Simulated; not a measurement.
## InP: band edges, effective masses and transport

How do electrons and holes move in InP? Find the band edges, their curvature and the transport coefficients against doping.

Program: an electronic-structure code. Level of theory: DFT LDA, scalar-relativistic, plane waves, norm-conserving pseudopotentials. Results are calculated unless marked as measured.

The database entry behind the starting cell differs from later determinations by our own check (0.1 to 0.3 % short, probably kX units), so it need not match the best structure at ambient conditions.

## Step 1: The starting structure

The structure is cubic, space group F-43m (No. 216). The conventional cell has a = 5.861 Å, b = 5.861 Å, c = 5.861 Å, α = 90.00°, β = 90.00°, γ = 90.00°. Nearest to In lie 4 P at 2.54 Å. Nearest to P lie 4 In at 2.54 Å. Farther neighbours are not listed.

## Step 2: A first look on a coarse mesh

A coarse mesh with broad smearing shows cheaply whether there is a gap and how far the cell is from rest. The later settings follow from it.

Input file input.yaml:

```yaml
crystal:
  lattice:
    - [0.0, 2.9305, 2.9305]
    - [2.9305, 0.0, 2.9305]
    - [2.9305, 2.9305, 0.0]
  atoms:
    - { symbol: In, position: [0.0, 0.0, 0.0] }
    - { symbol: P, position: [0.75, 0.75, 0.75] }
kpoints:
  mp_grid: { grid: [6, 6, 6] }
hamiltonian:
  xc: lda
  pseudopotentials: { kind: nc }
scf:
  occupations: { method: gaussian, width: 0.05 }
output:
  forces: true
  stress: true
  eigenvalues: true
```

On the command line:

```
$ dft run input.yaml --threads 4 --pin off --max-ram 9216MiB --backend cpu --events-out ev --progress --plain --runs-dir out
```

What it wrote:

```text
Engine: dft, x86_64-unknown-linux-gnu
Pseudopotentials: kind: nc
Pseudopotential: In, nc, valence charge 13, recommended cutoff 952.398519 eV (normal), In.nc.paw (PseudoDojo's, or run here from an input of PseudoDojo's)
Pseudopotential: P, nc, valence charge 5, recommended cutoff 653.07327 eV (normal), P.nc.paw (PseudoDojo's, or run here from an input of PseudoDojo's)
Functional definition: SPW92
  exchange = slater_x
  correlation = pw_c
Crystal: 2 atoms, lattice volume = 50.333 Å³
Basis set: ecut = 952.398519 eV, 3383 PW (Γ)
Bands: 13, of which v1, the nominal top of the filled ones, is band 9 counted from 1 (8 counted from 0)
Symmetry: 24 space group operations
Space group: F-43m (ITA 216), of the structure as read, at distance tolerance 3.7e-5 Å
k-points: 16 of 216 (time reversal used)
Non-local potential: In, projectors of the file, l = 0: 2, l = 1: 2, l = 2: 2
Non-local potential: P, projectors of the file, l = 0: 2, l = 1: 2, l = 2: 2
Initial density: superposition of atomic densities (chi_scale 0.1, normalization cell, long waves kept (reshape's long-wave potential 0.00 eV rms))
Initial wavefunctions: pseudopotential atomic-orbital guess
Functional: x = slater, c = lda
SCF iter   1: F=—  HF=-1992.623062 eV  |F-HF|=—  |Δ(HF+E_count)|=         —  Δρ=3.23e-2  dr2=7.82e-1  ethr=3.10e-3  ⟨swp⟩=6.2  Hψ=1412  notcnv=0
preconditioner: auto → none  [insulator: Δε(μ)=0.817 eV  Ē_g=14.437 eV  σ=0.050 eV  W_gap=1.00  n_scr=14 (ndim 8)  ℏωp=22.2 eV  f_vac=0.000  D(μ)=0.00/eV (n_scr^D=0)  ε∞_Penn≈3.4]
SCF iter   2: F=—  HF=-1992.399127 eV  |F-HF|=—  |Δ(HF+E_count)|=   2.24e-1  Δρ=1.40e-2  dr2=7.37e-2  ethr=3.10e-3  ⟨swp⟩=3.2  Hψ=498  notcnv=0
SCF iter   3: F=—  HF=-1992.383387 eV  |F-HF|=—  |Δ(HF+E_count)|=   1.57e-2  Δρ=5.77e-3  dr2=1.16e-2  ethr=4.09e-4  ⟨swp⟩=2.4  Hψ=319  notcnv=0
SCF iter   4: F=—  HF=-1992.380909 eV  |F-HF|=—  |Δ(HF+E_count)|=   2.48e-3  Δρ=4.01e-4  dr2=5.35e-5  ethr=6.42e-5  ⟨swp⟩=1.3  Hψ=228  notcnv=0
SCF iter   5: F=—  HF=-1992.381022 eV  |F-HF|=—  |Δ(HF+E_count)|=   1.13e-4  Δρ=2.07e-4  dr2=1.35e-5  ethr=2.97e-7  ⟨swp⟩=3.9  Hψ=500  notcnv=0
SCF iter   6: F=—  HF=-1992.381017 eV  |F-HF|=—  |Δ(HF+E_count)|=   5.23e-6  Δρ=6.07e-5  dr2=8.87e-7  ethr=7.47e-8  ⟨swp⟩=2.1  Hψ=298  notcnv=0
SCF iter   7: F=-1992.381017 eV  HF=-1992.381017 eV  |F-HF|=6.04e-8  |Δ(HF+E_count)|=   1.57e-7  Δρ=1.83e-5  dr2=9.63e-8  ethr=5.56e-10  ⟨swp⟩=10.3  Hψ=1549  notcnv=0
SCF 1 converged in 7 iterations: F = -1992.381017 eV  dr2 = 9.63e-8
SCF converged after 7 iterations
Free energy (F): -1992.381017 eV
Harris-Foulkes:  -1992.381017 eV  (|F-HF|=6.04e-8)
Internal energy: -1992.381017 eV  (E = F + TS)
E sigma→0 (E₀):  -1992.381017 eV
Fermi energy:    7.133962 eV
--- Per-component energies (eV) ---
  E_band       = -54.752020
  E_kinetic    = 1203.169656
  E_local      = -1508.600098  (includes V_loc(G=0)·N_el)
  E_nonlocal   = -372.992209
  E_hartree    = 499.426043
  E_xc         = -592.676122
  E_vxc        = -375.185422  (∫ρ·V_xc dr)
  E_ewald      = -1220.708286
  E_smearing   = -0.000000  (= −TS)
  E_closure    = -0.000000  (closes the sum)
  Σ components = -1992.381017   (vs F -1992.381017, Δ=0.00e0)
--- Forces (eV/Å), atoms counted from 1 ---
  atom   1  In    -0.00000000     0.00000000    -0.00000000
  atom   2  P      0.00000000    -0.00000000    -0.00000000
  max |Σ_I F_I| component: 5.55e-17 eV/Å
--- Stress (GPa, compression-positive) ---
       -1.345871      -0.000000      -0.000000
        0.000000      -1.345871       0.000000
        0.000000       0.000000      -1.345871
  P = ⅓ Tr σ = -1.3459 GPa (-13.459 kbar)
--- Band table (eV; the first three rows and the last of 16) ---
  k-point 0: bands = [... 5 lower, -4.6688, 6.8897, 6.8897, 6.8897, 7.3727, 10.8497, 10.8497, 10.8497]
  k-point 1: bands = [... 5 lower, -4.3538, 4.6262, 6.5771, 6.5771, 8.5155, 11.2444, 11.2954, 11.2954]
  k-point 2: bands = [... 5 lower, -3.5364, 2.2296, 6.0971, 6.0971, 8.3541, 11.6445, 11.6445, 13.0028]
  k-point 15: bands = [... 5 lower, -2.1888, 1.1170, 4.0325, 4.0484, 10.0386, 10.3865, 13.5475, 13.8189]
```

Run time: 6.7 s. Hardware: 4 threads of Intel Xeon at 2.50GHz (Skylake/Cascade Lake), shared host; peak memory 0.37 GiB; 6.4 s of CPU time.

Numbers from this step:

| Quantity | Value |
| --- | --- |
| free energy | -1992.3810 eV |
| pressure | -1.346 GPa |
| energy per atom | -996.1905 eV |
| volume per atom | 25.17 Å³/atom |
| VBM k | 0, 0, 0 |
| CBM k | 0, 0, 0 |
| gap on the ground-state mesh | 0.4830 eV |
| direct gap on the ground-state mesh | 0.4830 eV |

The cell starts stretched (-1.3 GPa), and the mesh shows a gap of 0.48 eV.

## Step 3: Run at the given cell

The cell keeps its given size, so that the results do not carry the functional's error in volume. Symmetry or small forces leave the ions in place.

input.yaml, the sections that differ from step 2:

```yaml
kpoints:
  mp_grid: { grid: [10, 10, 10] }
scf:
  occupations: { method: gaussian, width: 0.02 }
output:
  forces: true
  stress: true
  eigenvalues: true
  populations: true
# crystal, hamiltonian: as in step 2
```

What it wrote:

```text
[...]
Crystal: 2 atoms, lattice volume = 50.333 Å³
Basis set: ecut = 952.398519 eV, 3383 PW (Γ)
Bands: 13, of which v1, the nominal top of the filled ones, is band 9 counted from 1 (8 counted from 0)
Symmetry: 24 space group operations
[...]
k-points: 47 of 1000 (time reversal used)
[...]
SCF iter   1: F=—  HF=-1992.632955 eV  |F-HF|=—  |Δ(HF+E_count)|=         —  Δρ=3.21e-2  dr2=7.70e-1  ethr=3.10e-3  ⟨swp⟩=6.6  Hψ=4266  notcnv=0
[...]
SCF iter   8: F=-1992.395671 eV  HF=-1992.395671 eV  |F-HF|=2.43e-9  |Δ(HF+E_count)|=   4.65e-8  Δρ=3.52e-6  dr2=3.49e-9  ethr=5.56e-10  ⟨swp⟩=9.8  Hψ=4177  notcnv=0
SCF 1 converged in 8 iterations: F = -1992.395671 eV  dr2 = 3.49e-9
SCF converged after 8 iterations
Free energy (F): -1992.395671 eV
[...]
Internal energy: -1992.395671 eV  (E = F + TS)
E sigma→0 (E₀):  -1992.395671 eV
Fermi energy:    7.125402 eV
[...]
--- Stress (GPa, compression-positive) ---
       -1.330313       0.000000       0.000000
       -0.000000      -1.330313       0.000000
        0.000000       0.000000      -1.330313
  P = ⅓ Tr σ = -1.3303 GPa (-13.303 kbar)
--- Band table (eV; the first three rows and the last of 47) ---
  k-point 0: bands = [... 5 lower, -4.6755, 6.8816, 6.8816, 6.8816, 7.3683, 10.8479, 10.8479, 10.8479]
  k-point 1: bands = [... 5 lower, -4.5600, 5.6491, 6.7540, 6.7540, 8.2178, 10.9088, 11.0377, 11.0377]
  k-point 2: bands = [... 5 lower, -4.2277, 4.1063, 6.4661, 6.4661, 8.5386, 11.4171, 11.4171, 11.5282]
  k-point 46: bands = [... 5 lower, -2.1846, 1.1388, 3.9347, 3.9600, 10.5535, 10.8037, 12.8918, 13.3266]
--- Löwdin populations: 2 sites ---
  site symbol       q [e]
     0     In     12.7342
     1      P      5.2308
  spilling = 0.001944 (of n_electrons = 18.000000)
```

The job ended after 17 s (4 threads; peak memory 0.46 GiB).

Numbers from this step:

- free energy: -1992.3957 eV
- pressure: -1.330 GPa
- energy per atom: -996.1978 eV
- gap on the ground-state mesh: 0.4868 eV
- direct gap on the ground-state mesh: 0.4868 eV

Between step 2 and this run (k-mesh 10×10×10 and smearing width 0.02 eV) the value for the gap on the ground-state mesh moves from 0.483 eV to 0.487 eV.

## Step 4: Bands over the whole zone

Transport needs the bands over the whole zone. They are solved at fixed density on 14×14×14 points, with empty bands.

input.yaml, the sections that differ from step 3:

```yaml
kpoints:
  mp_grid: { grid: [10, 10, 10] }
  band_path:
    path:
      - [[0.0, 0.0, 0.0], [-0.5, -0.5, 0.0], [-0.375, -0.375, 0.25]]
      - [[-0.375, 0.0, 0.375], [0.0, 0.0, 0.0], [0.0, 0.0, 0.5], [-0.5, -0.25, 0.25], [-0.5, -0.5, 0.0]]
    npoints: 8
scf:
  occupations: { method: gaussian, width: 0.01 }
  n_extra_bands: 8
output:
  eigenvalues: true
  boltztrap: { nscf_kmesh: [14, 14, 14] }
checkpoint:
  read: start.run
  write: ck
  compress: false
  write_wavefunctions: false
  write_every: 100000
# crystal, hamiltonian: as in step 3
```

What it wrote:

```text
[...]
Crystal: 2 atoms, lattice volume = 50.333 Å³
Basis set: ecut = 952.398519 eV, 3383 PW (Γ)
Bands: 17, of which v1, the nominal top of the filled ones, is band 9 counted from 1 (8 counted from 0)
Symmetry: 24 space group operations
[...]
k-points: 47 of 1000 (time reversal used)
[...]
Stability of the state it starts from, as read at its close in the unpolarized treatment: not read negative (Ritz values of 1 − χ₀K, real part plus size of imaginary part, from 0.84 to 1.1, by its mixing steps under the symmetry group of the SCF that read it)
[...]
iter 1 solved again at ethr=2.04e-7 eV; its pass at ethr=3.10e-3 eV (dr2=3.67e-5 eV) is discarded
SCF iter   1: F=—  HF=-1992.395671 eV  |F-HF|=—  |Δ(HF+E_count)|=         —  Δρ=3.35e-6  dr2=2.87e-9  ethr=2.04e-7  ⟨swp⟩=5.5  Hψ=9263  notcnv=0
eigensolver tolerance schedule: the retry pair's looser diagonalisation over-reported the residual by 12815.58 of it (diagonalisation noise at 5.41 of the residual, at the tolerance the schedule requests for it); recorded, not acted on — ethr = c·dr2/N_el stays at c = 1.0e-1
[...]
SCF iter   2: F=-1992.395671 eV  HF=-1992.395671 eV  |F-HF|=2.34e-10  |Δ(HF+E_count)|=   1.89e-8  Δρ=1.14e-6  dr2=4.79e-10  ethr=1.59e-11  ⟨swp⟩=9.6  Hψ=4631  notcnv=0
SCF 1 converged in 2 iterations: F = -1992.395671 eV  dr2 = 4.79e-10
NSCF: frozen V_eff on 50 k-points
[...]
SCF converged after 2 iterations
Free energy (F): -1992.395671 eV
[...]
Internal energy: -1992.395671 eV  (E = F + TS)
E sigma→0 (E₀):  -1992.395671 eV
Fermi energy:    7.125066 eV
[...]
--- Band table (eV; the first three rows and the last of 47) ---
  k-point 0: bands = [... 5 lower, -4.6755, 6.8816, 6.8816, 6.8816, 7.3683, 10.8479, 10.8479, 10.8479, ... 4 higher]
  k-point 1: bands = [... 5 lower, -4.5600, 5.6491, 6.7540, 6.7540, 8.2178, 10.9088, 11.0377, 11.0377, ... 4 higher]
  k-point 2: bands = [... 5 lower, -4.2277, 4.1063, 6.4661, 6.4661, 8.5386, 11.4171, 11.4171, 11.5282, ... 4 higher]
  k-point 46: bands = [... 5 lower, -2.1846, 1.1388, 3.9347, 3.9600, 10.5535, 10.8037, 12.8918, 13.3266, ... 4 higher]
```

Elapsed: 31 s, on 4 threads; peak memory 0.47 GiB; 65 s of CPU time.

The electronic bands at the labelled points (eV, zero at the Fermi level of the run; v1 is the highest filled band, c1 the lowest empty one):

```
    point     v3     v2     v1    c1    c2    c3    c4
        Γ  -0.24  -0.24  -0.24  0.24  3.72  3.72  3.72
  halfway  -3.67  -1.68  -1.68  2.09  2.75  6.03  6.03
        X  -6.12  -2.60  -2.60  1.36  1.88  8.77  9.17
  halfway  -6.08  -3.04  -2.50  1.64  2.50  7.98  8.35
        U  -5.97  -3.61  -2.21  1.97  4.04  7.14  7.17
jump to K  -5.97  -3.61  -2.21  1.97  4.04  7.14  7.17
  halfway  -4.13  -2.30  -0.83  2.44  4.30  4.64  4.85
        Γ  -0.24  -0.24  -0.24  0.24  3.72  3.72  3.72
  halfway  -3.77  -0.81  -0.81  1.37  4.43  4.43  4.93
        L  -6.08  -1.23  -1.23  1.07  4.46  4.46  6.68
  halfway  -5.90  -3.00  -1.91  2.79  3.81  5.53  6.84
        W  -5.97  -3.25  -3.21  3.95  4.03  5.17  5.81
  halfway  -6.05  -2.94  -2.94  2.31  2.73  7.29  7.35
        X  -6.12  -2.60  -2.60  1.36  1.88  8.77  9.17
```

The electronic bands as a text plot (rows in eV, shown from -6.1 to 3.7 only):

```
    3.5 |++              +         +++++                +  ++
    3.1 |  ++                                          +    +
    2.7 |    +++++     ++   ++++                      +      +
    2.3 |    +++  +        +    +                    +       +++
    1.9 |  ++   ++ ++++ +++      ++                 +         + +
    1.5 |         ++++++           ++      ++     ++           ++
    1.1 | +                          +   ++  +++++
    0.6 |                               +
    0.2 |+                            ++
   -0.2 |*                         ******
   -0.6 | ***                    **  *   ***
   -1.0 | *                   ***  ***  *   ****
   -1.4 |    *              **   **             *****
   -1.8 |  ** **           *             **         ***
   -2.2 |       ***      **     *  **                  *
   -2.6 |    *     ******                  *         *  *     ***
   -3.0 |              **     ** **                   *  *****
   -3.5 |                ** **                         ***
   -3.9 |     **           *                *
   -4.3 |                       *
   -4.7 |       **                           **
   -5.1 |         *           **
   -5.5 |                   **                 *
   -5.9 |          *********                    *****************
         Γ           X  U|K            Γ         L        W     X
```

On this path the gap is direct, 0.49 eV, with the valence top at Γ and the conduction bottom at Γ.

## Step 5: Curvature at the band edges

Central differences along 13 directions give the curvature at each extremum. Two step lengths are used, which the caption names.

input.yaml, the sections that differ from step 4:

```yaml
kpoints:
  mp_grid: { grid: [10, 10, 10] }
output:
  eigenvalues: true
  eigenstates:
    kpoints:
      - [0.0, 0.0, 0.0]
      - [0.0, 0.003731228, 0.003731228]
      - [0.003731228, 0.0, 0.003731228]
      - [0.003731228, 0.003731228, 0.0]
      - [0.002638377, 0.002638377, 0.005276754]
      - [-0.002638377, 0.002638377, 0.0]
      - [0.002638377, 0.005276754, 0.002638377]
      - [-0.002638377, 0.0, 0.002638377]
      [... 151 more points cut here ...]
# crystal, hamiltonian, scf, checkpoint: as in step 4
```

What it wrote:

```text
[...]
Crystal: 2 atoms, lattice volume = 50.333 Å³
Basis set: ecut = 952.398519 eV, 3383 PW (Γ)
Bands: 17, of which v1, the nominal top of the filled ones, is band 9 counted from 1 (8 counted from 0)
Symmetry: 24 space group operations
[...]
k-points: 47 of 1000 (time reversal used)
[...]
SCF iter   2: F=-1992.395671 eV  HF=-1992.395671 eV  |F-HF|=2.34e-10  |Δ(HF+E_count)|=   1.89e-8  Δρ=1.14e-6  dr2=4.79e-10  ethr=1.59e-11  ⟨swp⟩=9.6  Hψ=4631  notcnv=0
SCF 1 converged in 2 iterations: F = -1992.395671 eV  dr2 = 4.79e-10
[...]
SCF converged after 2 iterations
Free energy (F): -1992.395671 eV
[...]
Internal energy: -1992.395671 eV  (E = F + TS)
E sigma→0 (E₀):  -1992.395671 eV
Fermi energy:    7.125066 eV
[...]
--- Band table (eV; the first three rows and the last of 47) ---
  k-point 0: bands = [... 5 lower, -4.6755, 6.8816, 6.8816, 6.8816, 7.3683, 10.8479, 10.8479, 10.8479, ... 4 higher]
  k-point 1: bands = [... 5 lower, -4.5600, 5.6491, 6.7540, 6.7540, 8.2178, 10.9088, 11.0377, 11.0377, ... 4 higher]
  k-point 2: bands = [... 5 lower, -4.2277, 4.1063, 6.4661, 6.4661, 8.5386, 11.4171, 11.4171, 11.5282, ... 4 higher]
  k-point 46: bands = [... 5 lower, -2.1846, 1.1388, 3.9347, 3.9600, 10.5535, 10.8037, 12.8918, 13.3266, ... 4 higher]
```

Wall time 37 s (4 threads); peak memory 0.5 GiB.

This step gave:

* gap: 0.4868 eV
* least direct gap at the extrema: 0.4868 eV

Principal masses from central differences at 0.008 and 0.03 1/Å; none where several bands meet, where no mass tensor could be fitted or where the gap at the point is too small for a parabola. Band extrema:

```
      band  point  k1  k2    k3  valleys in the zone  degeneracy  E - E_VBM (eV)  direct gap there (eV)  m1 (m_e)  m2 (m_e)  m3 (m_e)  DOS mass of one valley (m_e)  conductivity mass (m_e)  non-parabolicity (1/eV)
conduction      Γ   0   0     0                    1           1          0.4868                 0.4868    0.0389    0.0389    0.0389                        0.0389                   0.0389                        2
conduction      L   0   0  -0.5                    4           1           1.311                    2.3     0.132     0.132      2.14                         0.334                    0.192                        -
   valence      Γ   0   0     0                    1           3               0                 0.4868         -         -         -                             -                        -                        -
```

Cartesian directions of the cell. Directional masses, by row:

```
      band  point  branch from the edge  offset from the edge (eV)  m along 100 (m_e)  m along 010 (m_e)  m along 001 (m_e)  m along 110 (m_e)  m along 101 (m_e)  m along 011 (m_e)  m along 111 (m_e)
conduction      Γ                     1                          0             0.0389             0.0389             0.0389             0.0389             0.0389             0.0389              0.039
conduction      L                     1                          0              0.192              0.192              0.192              0.352              0.132              0.132              0.147
   valence      Γ                     1                          0              0.421              0.421              0.421               2.54               2.54               2.54              0.951
   valence      Γ                     2                          0              0.421              0.421              0.421              0.421              0.421              0.421              0.951
   valence      Γ                     3                          0             0.0388             0.0388             0.0388              0.036              0.036              0.036             0.0352
```

Band alignment, in eV, zero at the valence-band maximum:

```
              energy (eV)
conduction Γ         0.49
conduction L         1.31
   valence Γ         0.00
   valence Γ         0.00
   valence Γ         0.00
```

The refined gap is 0.487 eV, within a few meV of the value on the ground-state mesh. The valence top is threefold here, which spin–orbit coupling would split.

(Continued in part 2 of 2.)

[Launcher and loader lines and one remark on files are left out of these logs.]

[Logs are printed without paths, hosts, clocks, repeated set-up lines and the standing remarks that a program may print on its own settings, such as how far it seeks lower states.]

[Hosts, paths, dates, database ids (printed as entryN), source tags and the programs' standing remarks are cut or masked in the printed files.]
